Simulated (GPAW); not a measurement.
Entries from a set of simulations; values are calculated unless marked as measured.

**A GW chain in GPAW: Cs2O (R-3m)**

It takes space group R-3m (No. 166, trigonal). Conventional cell: a = 4.256 Å, b = 4.256 Å, c = 18.990 Å, α = 90.00°, β = 90.00°, γ = 120.00°. Nearest to Cs lie 3 O at 2.86 Å. Nearest to O lie 6 Cs at 2.86 Å. Farther neighbours and most contacts between anions are not listed.

```xyz
3
Lattice="2.1280 1.2286 6.3300 -2.1280 1.2286 6.3300 0.0000 -2.4572 6.3300" Properties=species:S:1:pos:R:3 pbc="T T T"
Cs    0.0000    0.0000    4.8614
Cs    0.0000    0.0000   14.1286
O     0.0000    0.0000    0.0000
```

- method: DFT, LDA, plane waves, PAW (and 1 further level or step)
- program: GPAW 26.7.0
- settings of one run: cutoff 600 eV, GPAW PAW setups 1.2.1 data release, 4×4×4 k-mesh, nbands 89
- cost: 3 runs, 3.7 min in all on 4 MPI ranks of Arm Neoverse V1, shared host (the runs of this entry)
- notes: The cell and positions come from the Crystallography Open Database and are kept as given unless a step says otherwise. Limits: no spin-orbit coupling. Bands and cutoff are finite, so the gap is not at the basis limit. The miss can reach some tenths of an eV and take either sign; the mesh is an error of its own.
- LDA gap: 0.95 eV, indirect
- G0W0 gap on the mesh: 1.62 eV
- GW settings: 4×4×4 mesh, 79 bands, screening to 50 eV, Godby-Needs plasmon pole
- known limits: not at the basis limit; no spin-orbit coupling

G0W0 moves the gap on the mesh from 0.95 eV to 1.62 eV (+0.67 eV), with Z of 0.74 and 0.84 at the edges. Only 2 of the mesh's irreducible points were corrected, so a valley elsewhere could overtake.

[Paths, hosts, dates, memory and timing lines, banners, echoed tables and standing remarks are left out of the program output.]

[Logs are printed without paths, hosts, clocks, repeated set-up lines and the standing remarks that a program may print on its own settings, such as how far it seeks lower states.]

[Runs of the session that timed out or met a known fault of the program may be left out.]

[Hosts, paths, dates, database ids (printed as entryN), source tags and the programs' standing remarks are cut or masked in the printed files.]
